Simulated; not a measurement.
# AlN: band edges, effective masses and transport

How do electrons and holes move in AlN? Find the band edges, their curvature and the transport coefficients against doping.

Method: DFT LDA, scalar-relativistic, plane waves, PAW.

The database entry behind the starting cell differs from later determinations by our own check (inner coordinate u about 0.002 short), so it need not match the best structure at ambient conditions.

## 1. The structure

The structure is hexagonal, space group P6_3mc (No. 186). The conventional cell has a = 3.113 Å, b = 3.113 Å, c = 4.981 Å, α = 90.00°, β = 90.00°, γ = 120.00°. Nearest to Al lie 4 N at 1.89 Å. Nearest to N lie 4 Al at 1.89 Å. Farther neighbours and most contacts between anions are not listed.

Structure file:

```
Al N
1.0
     3.11300    0.00000    0.00000
    -1.55650    2.69594    0.00000
     0.00000    0.00000    4.98100
Al N
2 2
Cartesian
  0.0000 1.7973 0.0000
  1.5565 0.8986 2.4905
  0.0000 1.7973 1.8928
  1.5565 0.8986 4.3833
```

## 2. A first look on a coarse mesh

A coarse mesh with broad smearing shows cheaply whether there is a gap and how far the cell is from rest. The later settings follow from it.

Input file input.yaml:

```yaml
crystal:
  lattice:
    - [3.113, 0.0, 0.0]
    - [-1.5565, 2.695937, 0.0]
    - [0.0, 0.0, 4.981]
  atoms:
    - { symbol: Al, position: [0.333333, 0.666667, 0.0] }
    - { symbol: Al, position: [0.666667, 0.333333, 0.5] }
    - { symbol: "N", position: [0.333333, 0.666667, 0.38] }
    - { symbol: "N", position: [0.666667, 0.333333, 0.88] }
kpoints:
  mp_grid: { grid: [6, 6, 4] }
hamiltonian:
  xc: lda
scf:
  occupations: { method: gaussian, width: 0.1 }
output:
  forces: true
  stress: true
  eigenvalues: true
```

Started as:

```console
$ dft run input.yaml --threads 16 --pin off --max-ram 61440MiB --backend cuda --events-out ev --progress --plain --runs-dir out
```

Numbers of over 12 decimals in the logs are rounded to 6 here.

The log of the run:

```text
Warning: the atoms were moved onto the symmetric positions of the space group found under crystal.symmetry.tolerance 1.0e-5 (fractional; no operation is sought that the atoms, as they stand in a round, miss by more than twice it, and no atom is moved by as much as it), and the run uses the moved positions. Before a round's move an operation carried an atom to 3.11e-6 Å from where it should land, the largest such dist [...]
Engine: dft, aarch64-unknown-linux-gnu
Pseudopotentials: kind: paw
Pseudopotential: Al, paw, valence charge 3, recommended cutoff 420 eV (normal), Al.paw
Pseudopotential: N, paw, valence charge 5, recommended cutoff 420 eV (normal), N.paw
Functional definition: SPW92
  exchange = slater_x
  correlation = pw_c
device memory: the entry about to start is reckoned to put 0.7 GiB on a device that reports 182.5 GiB free
GPU FFT provider: cuFFT
GPU libraries: cuBLAS 13.8.1, cuFFT 12.4.0, cuSOLVER 12.3.2
GPU matrix products: emulated (plane waves: as basis.precision tells), large ones in fixed point in workspaces of 1.00 GiB
Crystal: 4 atoms, lattice volume = 41.803 Å³
Basis set: ecut = 420 eV, 809 PW (Γ)
Bands: 12, of which v1, the nominal top of the filled ones, is band 8 counted from 1 (7 counted from 0)
Symmetry: 12 space group operations
Space group: P63mc (ITA 186), of the structure as read, at distance tolerance 3.5e-5 Å
k-points: 21 of 144 (time reversal used)
Non-local potential: Al, projectors of the file, l = 0: 2, l = 1: 2, l = 2: 1
Non-local potential: N, projectors of the file, l = 0: 2, l = 1: 2, l = 2: 1
PAW form: soft (Blöchl's): semilocal exchange-correlation on the pseudo side does not see the compensation charge
PAW frozen core: Al, regenerated for the run's functional, and the local potential with it (the file was generated under x = pbe(κ = 0.804, μ = 0.219515), c = pbe(β = 0.066725))
PAW frozen core: N, regenerated for the run's functional, and the local potential with it (the file was generated under x = pbe(κ = 0.804, μ = 0.219515), c = pbe(β = 0.066725))
PAW one-centre angular grid: Al, 110 points (default); XC on 64 Gauss nodes
PAW one-centre angular grid: N, 110 points (default); XC on 64 Gauss nodes
Initial density: superposition of atomic densities (neutral atoms: chi_scale 0, normalization atom), corrected by the library's trained network
Initial wavefunctions: pseudopotential atomic-orbital guess
GPU buffer pool allocated for 20736 grid points (all kernels)
GPU transforms: local potential and band sums: pruned to the plane-wave sphere, on 24×24×36
Functional: x = slater, c = lda
SCF iter   1: F=—  HF=-1779.710022 eV  |F-HF|=—  |Δ(HF+E_count)|=         —  Δρ=9.24e-3  dr2=4.11e-2  ethr=1.77e-3  ⟨swp⟩=5.1  Hψ=1588  notcnv=0
preconditioner: auto → none  [insulator: Δε(μ)=4.162 eV  Ē_g=12.889 eV  σ=0.100 eV  W_gap=1.00  n_scr=2 (ndim 8)  ℏωp=23.0 eV  f_vac=0.000  D(μ)=0.00/eV (n_scr^D=0)  ε∞_Penn≈4.2]
SCF iter   2: F=—  HF=-1779.697913 eV  |F-HF|=—  |Δ(HF+E_count)|=   1.21e-2  Δρ=2.47e-3  dr2=1.39e-3  ethr=2.57e-4  ⟨swp⟩=2.0  Hψ=517  notcnv=0
SCF iter   3: F=—  HF=-1779.697389 eV  |F-HF|=—  |Δ(HF+E_count)|=   5.24e-4  Δρ=8.47e-4  dr2=1.28e-4  ethr=8.68e-6  ⟨swp⟩=1.6  Hψ=313  notcnv=0
SCF iter   4: F=—  HF=-1779.697333 eV  |F-HF|=—  |Δ(HF+E_count)|=   5.62e-5  Δρ=1.99e-5  dr2=7.56e-8  ethr=7.98e-7  ⟨swp⟩=2.0  Hψ=399  notcnv=0
SCF iter   5: F=—  HF=-1779.697328 eV  |F-HF|=—  |Δ(HF+E_count)|=   4.28e-6  Δρ=1.89e-6  dr2=6.46e-10  ethr=4.73e-10  ⟨swp⟩=2.7  Hψ=422  notcnv=0
SCF iter   6: F=-1779.697328 eV  HF=-1779.697328 eV  |F-HF|=3.64e-12  |Δ(HF+E_count)|=  1.36e-10  Δρ=2.42e-7  dr2=1.13e-11  ethr=4.04e-12  ⟨swp⟩=1.3  Hψ=866  notcnv=0
SCF 1 converged in 6 iterations: F = -1779.697328 eV  dr2 = 1.13e-11
  greatest PAW one-centre occupation: 0.780 electrons in one spin orbital (limit 2), on the N atom at site 3 (counted from 0), in its partial waves of l = 0
SCF converged after 6 iterations
Free energy (F): -1779.697328 eV
Harris-Foulkes:  -1779.697328 eV  (|F-HF|=3.64e-12)
Internal energy: -1779.697328 eV  (E = F + TS)
E sigma→0 (E₀):  -1779.697328 eV
Fermi energy:    8.942179 eV
--- Per-component energies (eV) ---
  E_band       = 26.260237
  E_kinetic    = 317.478299
  E_local      = -449.514127  (includes V_loc(G=0)·N_el)
  E_nonlocal   = 114.802129
  E_hartree    = 153.848919
  E_xc         = -201.052397
  E_vxc        = -215.005568  (∫ρ·V_xc dr)
  E_paw        = -1123.868576  (= ΣΔE_a)
  E_vpaw       = -49.198494  (= ΣTr[D̂ρ^β])
  E_aug_tail   = 0.000181  (compensation charges beyond the density's cutoff)
  E_ewald      = -591.663276
  E_core_change = 0.271521  (= ΣΔE_core)
  E_smearing   = -0.000000  (= −TS)
  E_closure    = -0.000000  (closes the sum)
  Σ components = -1779.697328   (vs F -1779.697328, Δ=0.00e0)
--- Forces (eV/Å), atoms counted from 1 ---
  atom   1  Al     0.00000000    -0.00000000    -0.11767728
  atom   2  Al     0.00000000     0.00000000    -0.11767728
  atom   3  N     -0.00000000     0.00000000     0.11767682
  atom   4  N      0.00000000    -0.00000000     0.11767682
  max |Σ_I F_I| component: 9.34e-7 eV/Å
--- Stress (GPa, compression-positive) ---
       -5.213107       0.000000      -0.000000
        0.000000      -5.213107       0.000000
        0.000000       0.000000      -3.555276
  P = ⅓ Tr σ = -4.6605 GPa (-46.605 kbar)
--- Band table (eV; the first three rows and the last of 21) ---
  k-point 0: bands = [... 4 lower, 5.9901, 6.6447, 6.6447, 6.8229, 11.0615, 13.3787, 17.2997, 17.7988]
  k-point 1: bands = [... 4 lower, 6.0812, 6.0812, 6.5438, 6.5438, 11.9918, 13.5108, 16.9644, 17.7704]
  k-point 2: bands = [... 4 lower, 6.3075, 6.3075, 6.3075, 6.3075, 13.2441, 13.2441, 16.9976, 16.9976]
  k-point 20: bands = [... 4 lower, 2.9628, 2.9628, 6.0375, 6.0375, 14.1285, 14.1285, 14.5696, 14.5696]
```

Wall time 2 s (1 × NVIDIA GB200 with 16 threads of Arm Neoverse V2, shared host); peak memory 0.97 GiB; 2 s of CPU time.

A gap read on the k-mesh alone can miss the band edges.

This step gave:

```
free energy                         : -1779.6973 eV
pressure                            : -4.660 GPa
energy per atom                     : -444.9243 eV
volume per atom                     : 10.45 Å³
VBM k                               : 0, 0, 0
CBM k                               : 0, 0, 0
gap on the ground-state mesh        : 4.239 eV
direct gap on the ground-state mesh : 4.239 eV
```

Force by atom:

| atom | x (eV/Å) | y (eV/Å) | z (eV/Å) | size |
| --- | --- | --- | --- | --- |
| Al1 | 0.000 | 0.000 | -0.118 | 0.118 |
| Al2 | 0.000 | 0.000 | -0.118 | 0.118 |
| N3 | 0.000 | 0.000 | 0.118 | 0.118 |
| N4 | 0.000 | 0.000 | 0.118 | 0.118 |

The cell starts stretched (-4.7 GPa), and the mesh shows a gap of 4.24 eV.

## 3. Relaxation

Gaps and masses hang on the geometry, which is therefore relaxed at this level first.

input.yaml, the sections that differ from step 2:

```yaml
kpoints:
  mp_grid: { grid: [9, 9, 6] }
scf:
  occupations: { method: gaussian, width: 0.02 }
relax:
  adjacent_minimum: "off"
  f_tol: 0.005
  max_steps: 80
  cell: { stress_tol: 0.05 }
# crystal, hamiltonian, output: as in step 2
```

The log of the run:

```text
[...]
Crystal: 4 atoms, lattice volume = 41.803 Å³
Basis set: ecut = 420 eV, 809 PW (Γ)
Bands: 12, of which v1, the nominal top of the filled ones, is band 8 counted from 1 (7 counted from 0)
Symmetry: 12 space group operations
[...]
k-points: 48 of 486 (time reversal used)
[...]
SCF 1 converged in 6 iterations: F = -1779.698723 eV  dr2 = 6.50e-11
[...]
SCF 2 converged in 6 iterations: F = -1779.711737 eV  dr2 = 5.12e-12
[...]
SCF 3 converged in 6 iterations: F = -1779.717571 eV  dr2 = 5.27e-12
[...]
SCF 4 converged in 6 iterations: F = -1779.717585 eV  dr2 = 2.34e-13
[...]
SCF 5 converged in 6 iterations: F = -1779.717575 eV  dr2 = 2.04e-14
[...]
SCF 6 converged in 6 iterations: F = -1779.714150 eV  dr2 = 1.63e-14
[...]
SCF 7 converged in 6 iterations: F = -1779.714279 eV  dr2 = 2.32e-14
[...]
iter 1 solved again at ethr=6.19e-9 eV; its pass at ethr=3.10e-3 eV (dr2=9.90e-7 eV) is discarded
SCF iter   1: F=—  HF=-1779.714169 eV  |F-HF|=—  |Δ(HF+E_count)|=         —  Δρ=5.43e-6  dr2=1.63e-9  ethr=6.19e-9  ⟨swp⟩=3.1  Hψ=5613  notcnv=0
[...]
SCF iter   2: F=—  HF=-1779.714169 eV  |F-HF|=—  |Δ(HF+E_count)|=   1.05e-9  Δρ=2.59e-6  dr2=3.08e-10  ethr=1.02e-11  ⟨swp⟩=2.5  Hψ=939  notcnv=0
[...]
SCF iter   3: F=-1779.714169 eV  HF=-1779.714169 eV  |F-HF|=2.27e-12  |Δ(HF+E_count)|=  3.50e-10  Δρ=4.46e-7  dr2=1.53e-11  ethr=1.92e-12  ⟨swp⟩=1.6  Hψ=726  notcnv=0
[...]
SCF iter   7: F=-1779.714169 eV  HF=-1779.714169 eV  |F-HF|=4.55e-13  |Δ(HF+E_count)|=    0.00e0  Δρ=4.37e-10  dr2=6.85e-17  ethr=1.00e-12  ⟨swp⟩=1.0  Hψ=1344  notcnv=0
SCF 8 converged in 7 iterations: F = -1779.714169 eV  dr2 = 6.85e-17
relax step   8: F+E_penalty+E_count = -1779.71416931 eV  Δ(F+E_penalty+E_count) = +1.098e-4 eV  max|allowed force component| = 6.789e-5 eV/Å  Δτ_max = 0.0000 Å  P = -0.005 GPa  Ω = 40.843 Å³  stress off target by 6.45e-3 GPa  SCF on the basis re-selected at this cell (its energy is not comparable with the rows above)  (7 SCF iters)
basis re-selected at this cell: Δ(F+E_penalty+E_count) = +1.098e-4 eV, ΔP = -0.003 GPa vs the last step (what re-selecting the basis moved, of the pressure what is left beyond the Pulay correction that the steps carried, after the strain that the cell walked since its last selection, with what the two solves' SCF thresholds leave and, on support functions, any second-order correction that the steps lacked; it is no m [...]
SCF converged after 7 iterations
Free energy (F): -1779.714169 eV
[...]
Internal energy: -1779.714169 eV  (E = F + TS)
E sigma→0 (E₀):  -1779.714169 eV
Fermi energy:    9.310080 eV
[...]
--- Forces (eV/Å), atoms counted from 1 ---
  atom   1  Al    -0.00000000    -0.00000000     0.00006829
  atom   2  Al     0.00000000     0.00000000     0.00006829
  atom   3  N      0.00000000     0.00000000    -0.00006749
  atom   4  N     -0.00000000    -0.00000000    -0.00006749
  max |Σ_I F_I| component: 1.61e-6 eV/Å
--- Stress (GPa, compression-positive) ---
       -0.004683       0.000000       0.000000
        0.000000      -0.004683      -0.000000
        0.000000      -0.000000      -0.006450
  P = ⅓ Tr σ = -0.0053 GPa (-0.053 kbar)
--- Band table (eV; the first three rows and the last of 48) ---
  k-point 0: bands = [... 4 lower, 6.2152, 6.8738, 6.8738, 7.1018, 11.5183, 13.8382, 17.7582, 18.2127]
  k-point 1: bands = [... 4 lower, 6.2569, 6.5043, 6.8270, 6.8270, 11.9953, 13.9125, 17.5789, 18.1808]
  k-point 2: bands = [... 4 lower, 6.3718, 6.3718, 6.7013, 6.7013, 12.9247, 13.9978, 17.2848, 18.2327]
  k-point 47: bands = [... 4 lower, 3.1179, 3.1179, 6.2950, 6.2950, 14.4627, 14.4627, 14.9356, 14.9356]
--- Relaxed structure (6 steps of the walk, 6 accepted, 2 SCFs on fresh bases) ---
  F+E_penalty+E_count = -1779.71416931 eV   max|allowed force component| = 6.789e-5 eV/Å   (the final SCF, on the basis selected at the relaxed cell)
  cell:  # Å, volume = 40.8429 Å³
    - [3.088757, 0, 0.0]
    - [-1.544378, 2.674942, 0]
    - [0.0, 0.0, 4.943314]
  atoms:
    - { symbol: Al, position: [0.333333, 0.666667, -0.000991599] }
    - { symbol: Al, position: [0.666667, 0.333333, 0.499008] }
    - { symbol: N, position: [0.333333, 0.666667, 0.380992] }
    - { symbol: N, position: [0.666667, 0.333333, 0.880992] }
```

Run time: 4.1 s. Hardware: 1 × NVIDIA GB200 with 16 threads; peak memory 1 GiB; 8.7 s of CPU time.

Step by step:

| step | energy less that of the first step (eV) | largest force component (eV/Å) | pressure (GPa) | volume (Å³) |
| --- | --- | --- | --- | --- |
| 1 | 0.0000 | 0.1166 | -4.65 | 41.80 |
| 2 | -0.0130 | 0.0910 | -2.30 | 41.32 |
| 3 | -0.0188 | 0.0310 | 0.13 | 40.85 |
| 4 | -0.0189 | 0.0022 | 0.02 | 40.86 |
| 5 | -0.0189 | 0.0004 | 0.00 | 40.87 |
| 6 | -0.0154 | 0.0003 | -0.15 | 40.87 |
| 7 | -0.0156 | 0.0000 | 0.00 | 40.84 |
| 8* | -0.0154 | 0.0001 | -0.01 | 40.84 |

Relaxation steps marked * repeat the geometry before them on a plane-wave basis chosen anew for their cell, so energy and pressure can jump there. The log counts 2 steps on a newly chosen plane-wave basis, not all of them marked here; energy and pressure can jump at such steps.

Forces are held to the 12 operations that the run works with; a distortion that breaks them can't arise in this run.

```
conventional cell, symmetrised  before  after  change
                         a (Å)   3.113  3.089  -0.8 %
                         b (Å)   3.113  3.089  -0.8 %
                         c (Å)   4.981  4.943  -0.8 %
              volume (Å³/atom)   10.45  10.21  -2.3 %
```

The relaxed structure:

```
Al N
1.0
     3.08876    0.00000    0.00000
    -1.54438    2.67494    0.00000
     0.00000    0.00000    4.94331
Al N
2 2
Direct
  0.33333 0.66667 0.99901
  0.66667 0.33333 0.49901
  0.33333 0.66667 0.38099
  0.66667 0.33333 0.88099
```

Numbers from this step:

- free energy: -1779.7142 eV
- pressure: -0.005272 GPa
- energy per atom: -444.9285 eV
- volume per atom: 10.21 Å³
- gap on the ground-state mesh: 4.416 eV
- direct gap on the ground-state mesh: 4.416 eV

The relaxation ends with a largest force component of 6.8e-5 eV/Å and a pressure of -0.01 GPa.

## 4. Tight relaxation

The runs that follow take small differences, which need a base closer to rest than an ordinary relaxation gives.

Input file input.yaml:

```yaml
crystal:
  lattice:
    - [3.0887565816, 0.0, 0.0]
    - [-1.5443782908, 2.6749416658, 0.0]
    - [0.0, 0.0, 4.9433143071]
  atoms:
    - { symbol: Al, position: [0.3333333333, 0.6666666667, -0.0009915993] }
    - { symbol: Al, position: [0.6666666667, 0.3333333333, 0.4990084007] }
    - { symbol: "N", position: [0.3333333333, 0.6666666667, 0.3809915993] }
    - { symbol: "N", position: [0.6666666667, 0.3333333333, 0.8809915993] }
kpoints:
  mp_grid: { grid: [9, 9, 6] }
hamiltonian:
  xc: lda
scf:
  occupations: { method: fixed }
output:
  forces: true
  stress: true
  eigenvalues: true
relax:
  adjacent_minimum: "off"
  f_tol: 0.001
  max_steps: 60
  cell: { stress_tol: 0.01 }
```

The log of the run:

```text
[...]
GPU FFT provider: cuFFT
GPU libraries: cuBLAS 13.8.1, cuFFT 12.4.0, cuSOLVER 12.3.2
[...]
Crystal: 4 atoms, lattice volume = 40.843 Å³
Basis set: ecut = 420 eV, 785 PW (Γ)
Bands: 12, of which v1, the nominal top of the filled ones, is band 8 counted from 1 (7 counted from 0)
Symmetry: 12 space group operations
[...]
--- Relaxed structure (1 steps of the walk, 1 accepted, 1 SCFs on fresh bases) ---
[...]
cell:  # Å, volume = 40.8429 Å³
    - [3.088757, 0.0, 0.0]
    - [-1.544378, 2.674942, 0.0]
    - [0.0, 0.0, 4.9433143071]
  atoms:
    - { symbol: Al, position: [0.333333, 0.666667, -0.000991599] }
    - { symbol: Al, position: [0.666667, 0.333333, 0.499008] }
    - { symbol: N, position: [0.333333, 0.666667, 0.380992] }
    - { symbol: N, position: [0.666667, 0.333333, 0.880992] }
[key lines of the parts left out:]
SCF converged after 4 iterations
Free energy (F): -1779.714169 eV
Fermi energy:    7.101841 eV
P = ⅓ Tr σ = -0.0053 GPa (-0.053 kbar)
```

Elapsed: 3.5 s, on 1 × NVIDIA GB200 with 16 threads; peak memory 0.93 GiB.

Little changed from the start: no atom moved by 0.005 Å and no cell edge by 0.1 %.

This step gave:

| Item | Value |
| --- | --- |
| pressure | -0.005271 GPa |

[end of part 1 of 3]

[Launcher and loader lines and one remark on files are left out of these logs.]

[Logs are printed without paths, hosts, clocks, repeated set-up lines and the standing remarks that a program may print on its own settings, such as how far it seeks lower states.]

[Hosts, paths, dates, database ids (printed as entryN), source tags and the programs' standing remarks are cut or masked in the printed files.]
